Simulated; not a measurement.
## Ta_Mg (0) in a 72-atom cell of MgF2 (P4_2/mnm)

How does the lattice of MgF2 (P4_2/mnm) respond to Ta_Mg at charge 0, and which states lie at the filling edge? The model is a cell of 72 host atoms with 1 Mg taken out and 1 Ta put in.

Program: an electronic-structure code. Level of theory: plane-wave PAW DFT, PBEsol; relaxation and single points of a defect supercell. Results are calculated unless marked as measured.

## 1. Set-up

The cell holds 72 atoms: 23 Mg, 48 F and 1 Ta. Cell: a = 9.279 Å, b = 9.279 Å, c = 9.191 Å, α = 90.0°, β = 90.0°, γ = 90.0°. It derives from MgF2 (space group P4_2/mnm). Nearest the centre at fractional (0.500, 0.500, 0.667): Ta68 at 0.00 Å, F15 at 1.99 Å, F71 at 1.99 Å, F28 at 2.00 Å, F54 at 2.00 Å, F34 at 2.00 Å, F48 at 2.00 Å, Mg62 at 3.06 Å.

The host's dielectric constants go in as inputs: (2.03, 2.03, 2.06) for the electrons alone, (5.73, 5.73, 4.84) with the ions, from a response run on this crystal (DFPT, PBEsol) at that run's own cell.

The cell's shortest repeat is 9.2 Å.

The run is spin-polarised, with the moment locked to 1 μB.

## 2. Relaxing the atoms, PBEsol

Each atom starts 0.05 Å or so off its site in a random direction: a symmetric start keeps its symmetry, and would miss off-centre moves and Jahn–Teller distortions. Forces are taken at one point at (¼, ¼, ¼). The electron count is odd, so at least one spin is unpaired; this run locks the moment at 1 μB.

The input, q0_M1.relax/input.yaml:

```yaml
crystal:
  lattice:
    - [9.27873723, 0.0, 0.0]
    - [0.0, 9.27873723, 0.0]
    - [0.0, 0.0, 9.19092355]
  atoms:
    - { symbol: Mg, position: [0.25, 0.25, 0.16666667] }
    - { symbol: Mg, position: [0.0, 0.0, 0.0] }
    - { symbol: F, position: [0.34826869, 0.34826869, 0.0] }
    - { symbol: F, position: [0.40173131, 0.09826869, 0.16666667] }
    - { symbol: F, position: [0.15173131, 0.15173131, 0.0] }
    - { symbol: F, position: [0.09826869, 0.40173131, 0.16666667] }
    - { symbol: Mg, position: [0.25, 0.25, 0.5] }
    - { symbol: Mg, position: [0.0, 0.0, 0.33333333] }
    - { symbol: F, position: [0.34826869, 0.34826869, 0.33333333] }
    - { symbol: F, position: [0.40173131, 0.09826869, 0.5] }
    - { symbol: F, position: [0.15173131, 0.15173131, 0.33333333] }
    - { symbol: F, position: [0.09826869, 0.40173131, 0.5] }
    - { symbol: Mg, position: [0.25, 0.25, 0.83333333] }
    - { symbol: Mg, position: [0.0, 0.0, 0.66666667] }
    - { symbol: F, position: [0.34826869, 0.34826869, 0.66666667] }
    - { symbol: F, position: [0.40173131, 0.09826869, 0.83333333] }
    - { symbol: F, position: [0.15173131, 0.15173131, 0.66666667] }
    - { symbol: F, position: [0.09826869, 0.40173131, 0.83333333] }
    - { symbol: Mg, position: [0.25, 0.75, 0.16666667] }
    - { symbol: Mg, position: [0.0, 0.5, 0.0] }
    - { symbol: F, position: [0.34826869, 0.84826869, 0.0] }
    - { symbol: F, position: [0.40173131, 0.59826869, 0.16666667] }
    - { symbol: F, position: [0.15173131, 0.65173131, 0.0] }
    - { symbol: F, position: [0.09826869, 0.90173131, 0.16666667] }
    - { symbol: Mg, position: [0.25, 0.75, 0.5] }
    - { symbol: Mg, position: [0.0, 0.5, 0.33333333] }
    - { symbol: F, position: [0.34826869, 0.84826869, 0.33333333] }
    - { symbol: F, position: [0.40173131, 0.59826869, 0.5] }
    - { symbol: F, position: [0.15173131, 0.65173131, 0.33333333] }
    - { symbol: F, position: [0.09826869, 0.90173131, 0.5] }
    - { symbol: Mg, position: [0.25, 0.75, 0.83333333] }
    - { symbol: Mg, position: [0.0, 0.5, 0.66666667] }
    - { symbol: F, position: [0.34826869, 0.84826869, 0.66666667] }
    - { symbol: F, position: [0.40173131, 0.59826869, 0.83333333] }
    - { symbol: F, position: [0.15173131, 0.65173131, 0.66666667] }
    - { symbol: F, position: [0.09826869, 0.90173131, 0.83333333] }
    - { symbol: Mg, position: [0.75, 0.25, 0.16666667] }
    - { symbol: Mg, position: [0.5, 0.0, 0.0] }
    - { symbol: F, position: [0.84826869, 0.34826869, 0.0] }
    - { symbol: F, position: [0.90173131, 0.09826869, 0.16666667] }
    - { symbol: F, position: [0.65173131, 0.15173131, 0.0] }
    - { symbol: F, position: [0.59826869, 0.40173131, 0.16666667] }
    - { symbol: Mg, position: [0.75, 0.25, 0.5] }
    - { symbol: Mg, position: [0.5, 0.0, 0.33333333] }
    - { symbol: F, position: [0.84826869, 0.34826869, 0.33333333] }
    - { symbol: F, position: [0.90173131, 0.09826869, 0.5] }
    - { symbol: F, position: [0.65173131, 0.15173131, 0.33333333] }
    - { symbol: F, position: [0.59826869, 0.40173131, 0.5] }
    - { symbol: Mg, position: [0.75, 0.25, 0.83333333] }
    - { symbol: Mg, position: [0.5, 0.0, 0.66666667] }
    - { symbol: F, position: [0.84826869, 0.34826869, 0.66666667] }
    - { symbol: F, position: [0.90173131, 0.09826869, 0.83333333] }
    - { symbol: F, position: [0.65173131, 0.15173131, 0.66666667] }
    - { symbol: F, position: [0.59826869, 0.40173131, 0.83333333] }
    - { symbol: Mg, position: [0.75, 0.75, 0.16666667] }
    - { symbol: Mg, position: [0.5, 0.5, 0.0] }
    - { symbol: F, position: [0.84826869, 0.84826869, 0.0] }
    - { symbol: F, position: [0.90173131, 0.59826869, 0.16666667] }
    - { symbol: F, position: [0.65173131, 0.65173131, 0.0] }
    - { symbol: F, position: [0.59826869, 0.90173131, 0.16666667] }
    - { symbol: Mg, position: [0.75, 0.75, 0.5] }
    - { symbol: Mg, position: [0.5, 0.5, 0.33333333] }
    - { symbol: F, position: [0.84826869, 0.84826869, 0.33333333] }
    - { symbol: F, position: [0.90173131, 0.59826869, 0.5] }
    - { symbol: F, position: [0.65173131, 0.65173131, 0.33333333] }
    - { symbol: F, position: [0.59826869, 0.90173131, 0.5] }
    - { symbol: Mg, position: [0.75, 0.75, 0.83333333] }
    - { symbol: Ta, position: [0.5, 0.5, 0.66666667] }
    - { symbol: F, position: [0.84826869, 0.84826869, 0.66666667] }
    - { symbol: F, position: [0.90173131, 0.59826869, 0.83333333] }
    - { symbol: F, position: [0.65173131, 0.65173131, 0.66666667] }
    - { symbol: F, position: [0.59826869, 0.90173131, 0.83333333] }
  host:
    repeats: [2, 2, 3]
    atoms:
      - { symbol: Mg, position: [0.5, 0.5, 0.5] }
      - { symbol: Mg, position: [0.0, 0.0, 0.0] }
      - { symbol: F, position: [0.69653738, 0.69653738, 0.0] }
      - { symbol: F, position: [0.80346262, 0.19653738, 0.5] }
      - { symbol: F, position: [0.30346262, 0.30346262, 0.0] }
      - { symbol: F, position: [0.19653738, 0.80346262, 0.5] }
basis:
  ecutwfc: 420
  xc_grid: 2
hamiltonian:
  xc: pbesol
  pseudopotentials: { kind: paw, paw: { folder: soft_1 }, xc_functional: pbe }
kpoints:
  mp_grid: { grid: [1, 1, 1], shift: [0.25, 0.25, 0.25] }
magnetization:
  spin_polarized: true
  initial_magnetization: 1
  spin_locking: { lock_magnetization: hard }
scf:
  occupations: { method: fixed }
  max_iter: 60
output:
  forces: true
  charged_corrections:
    epsilon: [2.03, 2.03, 2.06]
    static_epsilon: [5.73, 5.73, 4.84]
    defect_position: [0.5, 0.5, 0.666667]
relax:
  f_tol: 0.02
  max_steps: 80
  random_displacement: { amplitude: 0.05, seed: 7567 }
checkpoint:
  write: "../q0_M1.relax.run"
  compress: false
  write_wavefunctions: true
  write_every: 100000
```

On the command line:

```console
dft run input.yaml --threads 4 --pin off --max-ram 15073MiB --backend cpu --events-out ev --progress --plain --runs-dir out
```

Numbers of over 12 decimals in the logs are rounded to 6 here.

The program printed:

```text
[... repeated set-up lines and file paths are left out, and long positions are rounded to six places ...]
Engine: dft, x86_64-unknown-linux-gnu
Pseudopotentials: kind: paw
Pseudopotential: Mg, paw, valence charge 10, recommended cutoff 420 eV (normal), soft_1/Mg.paw
Pseudopotential: F, paw, valence charge 7, recommended cutoff 420 eV (normal), soft_1/F.paw
Pseudopotential: Ta, paw, valence charge 13, recommended cutoff 420 eV (normal), soft_1/Ta.paw
Functional definition: PBEsol
  exchange = pbesol_x
  correlation = pbesol_c
Crystal: 72 atoms, lattice volume = 791.292 Å³
Basis set: ecut = 420 eV, 15483 PW (Γ), exchange–correlation on 128×128×128 points (8 copies of the dense FFT grid, shifted against one another)
Bands: 362, of which v1, the nominal top of the filled ones, is band 290 counted from 1 (289 counted from 0)
Symmetry: 1 space group operations
k-points: 1
Non-local potential: Mg, projectors of the file, l = 0: 3, l = 1: 2, l = 2: 1
Non-local potential: F, projectors of the file, l = 0: 2, l = 1: 2, l = 2: 1
Non-local potential: Ta, projectors of the file, l = 0: 3, l = 1: 2, l = 2: 2, l = 3: 1
PAW form: soft (Blöchl's): semilocal exchange-correlation on the pseudo side does not see the compensation charge
PAW frozen core: Mg, regenerated for the run's functional, and the local potential with it (the file was generated under x = pbe(κ = 0.804, μ = 0.219515), c = pbe(β = 0.066725))
PAW frozen core: F, regenerated for the run's functional, and the local potential with it (the file was generated under x = pbe(κ = 0.804, μ = 0.219515), c = pbe(β = 0.066725))
PAW frozen core: Ta, regenerated for the run's functional, and the local potential with it (the file was generated under x = pbe(κ = 0.804, μ = 0.219515), c = pbe(β = 0.066725))
PAW one-centre angular grid: Mg, 110 points (default); XC on 64 Gauss nodes
PAW one-centre angular grid: F, 110 points (default); XC on 64 Gauss nodes
PAW one-centre angular grid: Ta, 590 points (default); XC on 64 Gauss nodes
Initial density: superposition of atomic densities (chi_scale 0.1, normalization cell, long waves kept (reshape's long-wave potential 0.25 eV rms))
Starting moments: Σ|m| = 1 μB on 72 of 72 sites
Initial wavefunctions: pseudopotential atomic-orbital guess
Functional: x = pbesol(κ = 0.804, μ = 0.123457), c = pbesol(β = 0.046)
SCF iter   1: F=—  HF=-92347.337116 eV  |F-HF|=—  |Δ(HF+E_count)|=         —  Δρ=6.32e-2 (↑6.32e-2 ↓6.16e-2)  dr2=9.76e1  dr2_m=3.54e-1  M=1.000 μB ∫|m|=1.081 μB  β_m=0.30  ethr=3.10e-3  ⟨swp⟩=5.0  Hψ=2446  notcnv=0  defer=140
preconditioner: auto → Resta (q_TF=auto, 2.590 Å⁻¹)  ε∞=3.1  [insulator: Δε(μ)=0.162 eV  Ē_g=18.014 eV  n_scr=250 (ndim 8)  ℏωp=26.0 eV  f_vac=0.003  ε∞_Penn≈3.1]
spin=Collinear: Resta preconditioning applied to the charge; magnetization (m = ρ↑ − ρ↓) channel mixes plain (no charge-response kernel on spin).
SCF iter   2: F=—  HF=-92325.193820 eV  |F-HF|=—  |Δ(HF+E_count)|=    2.21e1  Δρ=3.54e-2 (↑3.54e-2 ↓3.47e-2)  dr2=3.29e1  dr2_m=1.85e-1  M=1.000 μB ∫|m|=1.072 μB  β_m=0.47  ethr=3.10e-3  ⟨swp⟩=3.0  Hψ=1320  notcnv=0  defer=134
SCF iter   3: F=—  HF=-92318.067742 eV  |F-HF|=—  |Δ(HF+E_count)|=    7.13e0  Δρ=1.55e-2 (↑1.48e-2 ↓1.55e-2)  dr2=1.34e1  dr2_m=1.51e-2  M=1.000 μB ∫|m|=1.057 μB  β_m=0.59  ethr=3.10e-3  ⟨swp⟩=3.0  Hψ=1323  notcnv=0  defer=139
SCF iter   4: F=—  HF=-92317.903853 eV  |F-HF|=—  |Δ(HF+E_count)|=   1.64e-1  Δρ=1.14e-2 (↑1.14e-2 ↓1.07e-2)  dr2=7.46e0  dr2_m=9.80e-3  M=1.000 μB ∫|m|=1.074 μB  β_m=0.53  ethr=2.32e-3  ⟨swp⟩=3.0  Hψ=1179  notcnv=0  defer=138
SCF iter   5: F=—  HF=-92316.600177 eV  |F-HF|=—  |Δ(HF+E_count)|=    1.30e0  Δρ=1.00e-2 (↑1.00e-2 ↓6.47e-3)  dr2=3.33e0  dr2_m=1.19e-1  M=1.000 μB ∫|m|=1.511 μB  β_m=0.69  ethr=1.29e-3  ⟨swp⟩=3.0  Hψ=980  notcnv=0  defer=140
SCF iter   6: F=—  HF=-92316.354391 eV  |F-HF|=—  |Δ(HF+E_count)|=   2.46e-1  Δρ=1.14e-2 (↑1.14e-2 ↓7.27e-3)  dr2=2.65e0  dr2_m=1.31e-1  M=1.000 μB ∫|m|=1.826 μB  β_m=0.71  ethr=5.75e-4  ⟨swp⟩=3.0  Hψ=979  notcnv=0  defer=141
SCF iter   7: F=—  HF=-92316.156286 eV  |F-HF|=—  |Δ(HF+E_count)|=   1.98e-1  Δρ=5.24e-3 (↑5.24e-3 ↓2.58e-3)  dr2=5.35e-1  dr2_m=6.45e-2  M=1.000 μB ∫|m|=1.907 μB  β_m=0.77  ethr=4.57e-4  ⟨swp⟩=2.5  Hψ=1150  notcnv=0  defer=141
SCF iter   8: F=—  HF=-92316.204244 eV  |F-HF|=—  |Δ(HF+E_count)|=   4.80e-2  Δρ=3.76e-3 (↑3.76e-3 ↓2.84e-3)  dr2=3.99e-1  dr2_m=3.85e-2  M=1.000 μB ∫|m|=1.802 μB  β_m=0.74  ethr=9.24e-5  ⟨swp⟩=3.0  Hψ=1226  notcnv=0  defer=141
SCF iter   9: F=—  HF=-92316.205276 eV  |F-HF|=—  |Δ(HF+E_count)|=   1.03e-3  Δρ=3.33e-3 (↑3.33e-3 ↓1.02e-3)  dr2=1.24e-1  dr2_m=2.47e-2  M=1.000 μB ∫|m|=1.965 μB  β_m=0.85  ethr=6.88e-5  ⟨swp⟩=3.0  Hψ=1150  notcnv=0  defer=141
SCF iter  10: F=—  HF=-92316.240112 eV  |F-HF|=—  |Δ(HF+E_count)|=   3.48e-2  Δρ=2.74e-3 (↑2.74e-3 ↓8.43e-4)  dr2=4.23e-2  dr2_m=1.34e-2  M=1.000 μB ∫|m|=1.988 μB  β_m=0.89  ethr=2.14e-5  ⟨swp⟩=3.0  Hψ=1132  notcnv=0  defer=141
SCF iter  11: F=—  HF=-92316.262860 eV  |F-HF|=—  |Δ(HF+E_count)|=   2.27e-2  Δρ=1.45e-3 (↑1.45e-3 ↓7.10e-4)  dr2=9.04e-3  dr2_m=5.14e-3  M=1.000 μB ∫|m|=2.088 μB  β_m=0.81  ethr=7.30e-6  ⟨swp⟩=3.0  Hψ=1225  notcnv=0  defer=141
[...]
SCF iter  18: F=-92316.276902 eV  HF=-92316.276903 eV  |F-HF|=1.17e-6  |Δ(HF+E_count)|=   8.54e-7  Δρ=1.06e-5 (↑1.06e-5 ↓1.04e-5)  dr2=1.62e-6  dr2_m=1.72e-7  M=1.000 μB ∫|m|=2.213 μB  ethr=1.73e-9  ⟨swp⟩=3.0  Hψ=2250  notcnv=0
SCF 1 converged in 18 iterations: F = -92316.276902 eV  dr2 = 1.62e-6
  greatest PAW one-centre occupation: 1.000 electrons in one spin orbital (limit 2), on the Mg atom at site 60 (counted from 0), in its partial waves of l = 0
relax step   1: F+E_penalty+E_count = -92316.27690161 eV  Δ(F+E_penalty+E_count) = +0.000e0 eV  max|allowed force component| = 3.274e0 eV/Å  Δτ_max = 0.0000 Å  (18 SCF iters, dr2 threshold 1.00e-5 eV, accepted)
[...]
relax step   2: F+E_penalty+E_count = -92317.76954166 eV  Δ(F+E_penalty+E_count) = -1.493e0 eV  max|allowed force component| = 1.337e0 eV/Å  Δτ_max = 0.1268 Å  (8 SCF iters, dr2 threshold 1.00e-4 eV, accepted)
relax step   3: F+E_penalty+E_count = -92318.36251893 eV  Δ(F+E_penalty+E_count) = -5.930e-1 eV  max|allowed force component| = 2.880e-1 eV/Å  Δτ_max = 0.1434 Å  (7 SCF iters, dr2 threshold 1.00e-4 eV, accepted)
relax step   4: F+E_penalty+E_count = -92318.42156192 eV  Δ(F+E_penalty+E_count) = -5.904e-2 eV  max|allowed force component| = 2.012e-1 eV/Å  Δτ_max = 0.2000 Å  (10 SCF iters, dr2 threshold 5.18e-6 eV, accepted)
relax step   5: F+E_penalty+E_count = -92318.44015723 eV  Δ(F+E_penalty+E_count) = -1.860e-2 eV  max|allowed force component| = 5.165e-2 eV/Å  Δτ_max = 0.0638 Å  (9 SCF iters, dr2 threshold 2.53e-6 eV, accepted)
relax step   6: F+E_penalty+E_count = -92318.44218610 eV  Δ(F+E_penalty+E_count) = -2.029e-3 eV  max|allowed force component| = 2.885e-2 eV/Å  Δτ_max = 0.0162 Å  (10 SCF iters, accepted)
[...]
relax step   7: F+E_penalty+E_count = -92318.44241980 eV  Δ(F+E_penalty+E_count) = -2.337e-4 eV  max|allowed force component| = 9.530e-3 eV/Å  Δτ_max = 0.0063 Å  (7 SCF iters, accepted)
NSCF: frozen V_eff on 1 k-points
the band table was solved once a step of the walk had ended and its energy, with any forces and stress, was formed, with the checks that follow a solve (2967 applications of the Hamiltonian). They found nothing against the state; [...]
SCF converged after 7 iterations
Stability checked in part: among states of this total moment the steps that led to this state did not find it unstable. No probe was made; neither looks for a lower state of another moment (fixed_total_moment; see scf.lower_state_search)
Magnetization: 1.0000 μB (290.0000 up, 289.0000 down)
Absolute magnetization: 1.9465 μB (∫|ρ↑−ρ↓|, with the PAW one-centre terms)
Spin contamination: 0.8327 ħ² per cell (⟨S²⟩ above its minimum at these occupations)
Per-site moments (μB) at R_I (Å): [(9.328535664390226e-5, 0.807445), (-2.4282357418038233e-5, 0.814439), (0.00195189, 0.830054), [... 69 left out ...]
Free energy (F): -92318.442420 eV
Harris-Foulkes:  -92318.442420 eV  (|F-HF|=2.58e-9)
Internal energy: -92318.442420 eV  (E = F + TS)
E sigma→0 (E₀):  -92318.442420 eV
Fermi energy:    8.950685 (↑ 8.821066, ↓ 8.950685) eV
--- Per-component energies (eV) ---
  E_band       = -9661.946003
  E_kinetic    = 11578.670814
  E_local      = -65332.258905  (includes V_loc(G=0)·N_el)
  E_nonlocal   = 8685.409898
  E_hartree    = 22870.828802
  E_xc         = -4599.565164
  E_vxc        = -5762.786420  (∫ρ·V_xc dr)
  E_paw        = -24365.746920  (= ΣΔE_a)
  E_vpaw       = -4572.670751  (= ΣTr[D̂ρ^β])
  E_aug_tail   = 0.029918  (compensation charges beyond the density's cutoff)
  E_ewald      = -41159.415657
  E_core_change = 3.604794  (= ΣΔE_core)
  E_smearing   = -0.000000  (= −TS)
  E_closure    = 0.000000  (closes the sum)
  Σ components = -92318.442420   (vs F -92318.442420, Δ=0.00e0)
--- Forces (eV/Å), atoms counted from 1 ---
  atom   1  Mg     0.00011567     0.00029792    -0.00041863
  atom   2  Mg    -0.00036079     0.00004403     0.00032585
  [... 12 atoms left out ...]
  atom  15  F     -0.00317388    -0.00019480    -0.00145019
  [... 12 atoms left out ...]
  atom  28  F      0.00380390    -0.00472774     0.00952073
  [... 5 atoms left out ...]
  atom  34  F     -0.00429386     0.00306281     0.00237062
  atom  35  F      0.00081244    -0.00049644     0.00102895
  [... 12 atoms left out ...]
  atom  48  F      0.00406911    -0.00398328    -0.00377125
  [... 5 atoms left out ...]
  atom  54  F     -0.00491616     0.00560285    -0.00953023
  [... 1 atom left out ...]
  atom  56  Mg    -0.00237966    -0.00109353    -0.00069247
  [... 5 atoms left out ...]
  atom  62  Mg     0.00187605     0.00032171     0.00039050
  [... 5 atoms left out ...]
  atom  68  Ta     0.00056632     0.00129288     0.00094199
  [... 2 atoms left out ...]
  atom  71  F      0.00275350    -0.00085679     0.00208295
  [... 1 atom left out ...]
  max |Σ_I F_I| component: 2.10e-6 eV/Å
--- Band table (eV) ---
  k-point 0 ↑: bands = ["-68.0647", "-68.0645", "-67.9969", "-67.9967", [... 354 left out ...] "18.0412", "18.0504", "18.0911", "18.1073"]
  k-point 0 ↓: bands = ["-68.0647", "-68.0645", "-67.9969", "-67.9967", [... 354 left out ...] "18.0433", "18.0540", "18.1090", "18.1258"]
--- Relaxed structure (7 steps of the walk, 7 accepted, 0 SCFs on fresh bases) ---
  F+E_penalty+E_count = -92318.44241980 eV   max|allowed force component| = 9.530e-3 eV/Å
  atoms:
    - { symbol: Mg, position: [0.249437, 0.249300, 0.161496] }
    - { symbol: Mg, position: [0.002077, 0.002194, 0.000677] }
    [... 12 atoms left out ...]
    - { symbol: F, position: [0.339924, 0.341330, 0.651845] }
    [... 12 atoms left out ...]
    - { symbol: F, position: [0.383271, 0.582521, 0.481635] }
    [... 5 atoms left out ...]
    - { symbol: F, position: [0.417131, 0.615882, 0.851500] }
    - { symbol: F, position: [0.150738, 0.652860, 0.668519] }
    [... 12 atoms left out ...]
    - { symbol: F, position: [0.583192, 0.384319, 0.482427] }
    [... 5 atoms left out ...]
    - { symbol: F, position: [0.617047, 0.417633, 0.852258] }
    [... 1 atom left out ...]
    - { symbol: Mg, position: [0.503560, 0.503304, 0.008291] }
    [... 5 atoms left out ...]
    - { symbol: Mg, position: [0.496742, 0.496848, 0.325602] }
    [... 5 atoms left out ...]
    - { symbol: Ta, position: [0.500128, 0.500069, 0.666959] }
    [... 2 atoms left out ...]
    - { symbol: F, position: [0.660339, 0.658829, 0.682007] }
    [... 1 atom left out ...]
```

Wall time 4.9 min (4 threads of Intel Xeon Platinum 8259CL at 2.50GHz (Skylake/Cascade Lake), shared host); peak memory 3.3 GiB.

Relaxation path:

| step | energy less that of the first step (eV) | largest force component (eV/Å) |
| --- | --- | --- |
| 1 | 0.0000 | 3.2745 |
| 2 | -1.4926 | 1.3367 |
| 3 | -2.0856 | 0.2880 |
| 4 | -2.1447 | 0.2012 |
| 5 | -2.1633 | 0.0516 |
| 6 | -2.1653 | 0.0288 |
| 7 | -2.1655 | 0.0095 |

The atoms that moved most (Å, from the sites as typed, ahead of the random displacement, the mean shift of all atoms taken out):

```csv
atom,dx,dy,dz,length
F54,0.173,0.147,0.171,0.284
F28,-0.173,-0.147,-0.171,0.284
F34,0.142,0.163,0.164,0.271
F48,-0.141,-0.162,-0.164,0.271
F15,-0.079,-0.065,-0.139,0.172
F71,0.079,0.065,0.138,0.172
Mg7,-0.065,-0.063,-0.090,0.127
Mg67,0.064,0.063,0.090,0.127
```

The largest force component ends at 0.0095 eV/Å, within the tolerance of 0.02 eV/Å. The energy fell by 2.17 eV, counted from the randomly displaced start.

Neighbours of Ta68 at the end:

```
atom  distance (Å)
 F15         2.097
 F71         2.097
 F48         2.150
 F34         2.150
 F28         2.159
 F54         2.159
Mg56         3.137
Mg62         3.138
```

[end of part 1 of 2]

[Logs are printed without paths, hosts, clocks, repeated set-up lines and the standing remarks that a program may print on its own settings, such as how far it seeks lower states.]

[Hosts, paths, dates, database ids (printed as entryN), source tags and the programs' standing remarks are cut or masked in the printed files.]

[A defect's name tells the site on which it was built; relaxed atoms can leave that site.]

[For some hosts the program warned that the k-mesh of the response run may be too coarse for force constants and the static dielectric constant; such warnings are not shown here.]
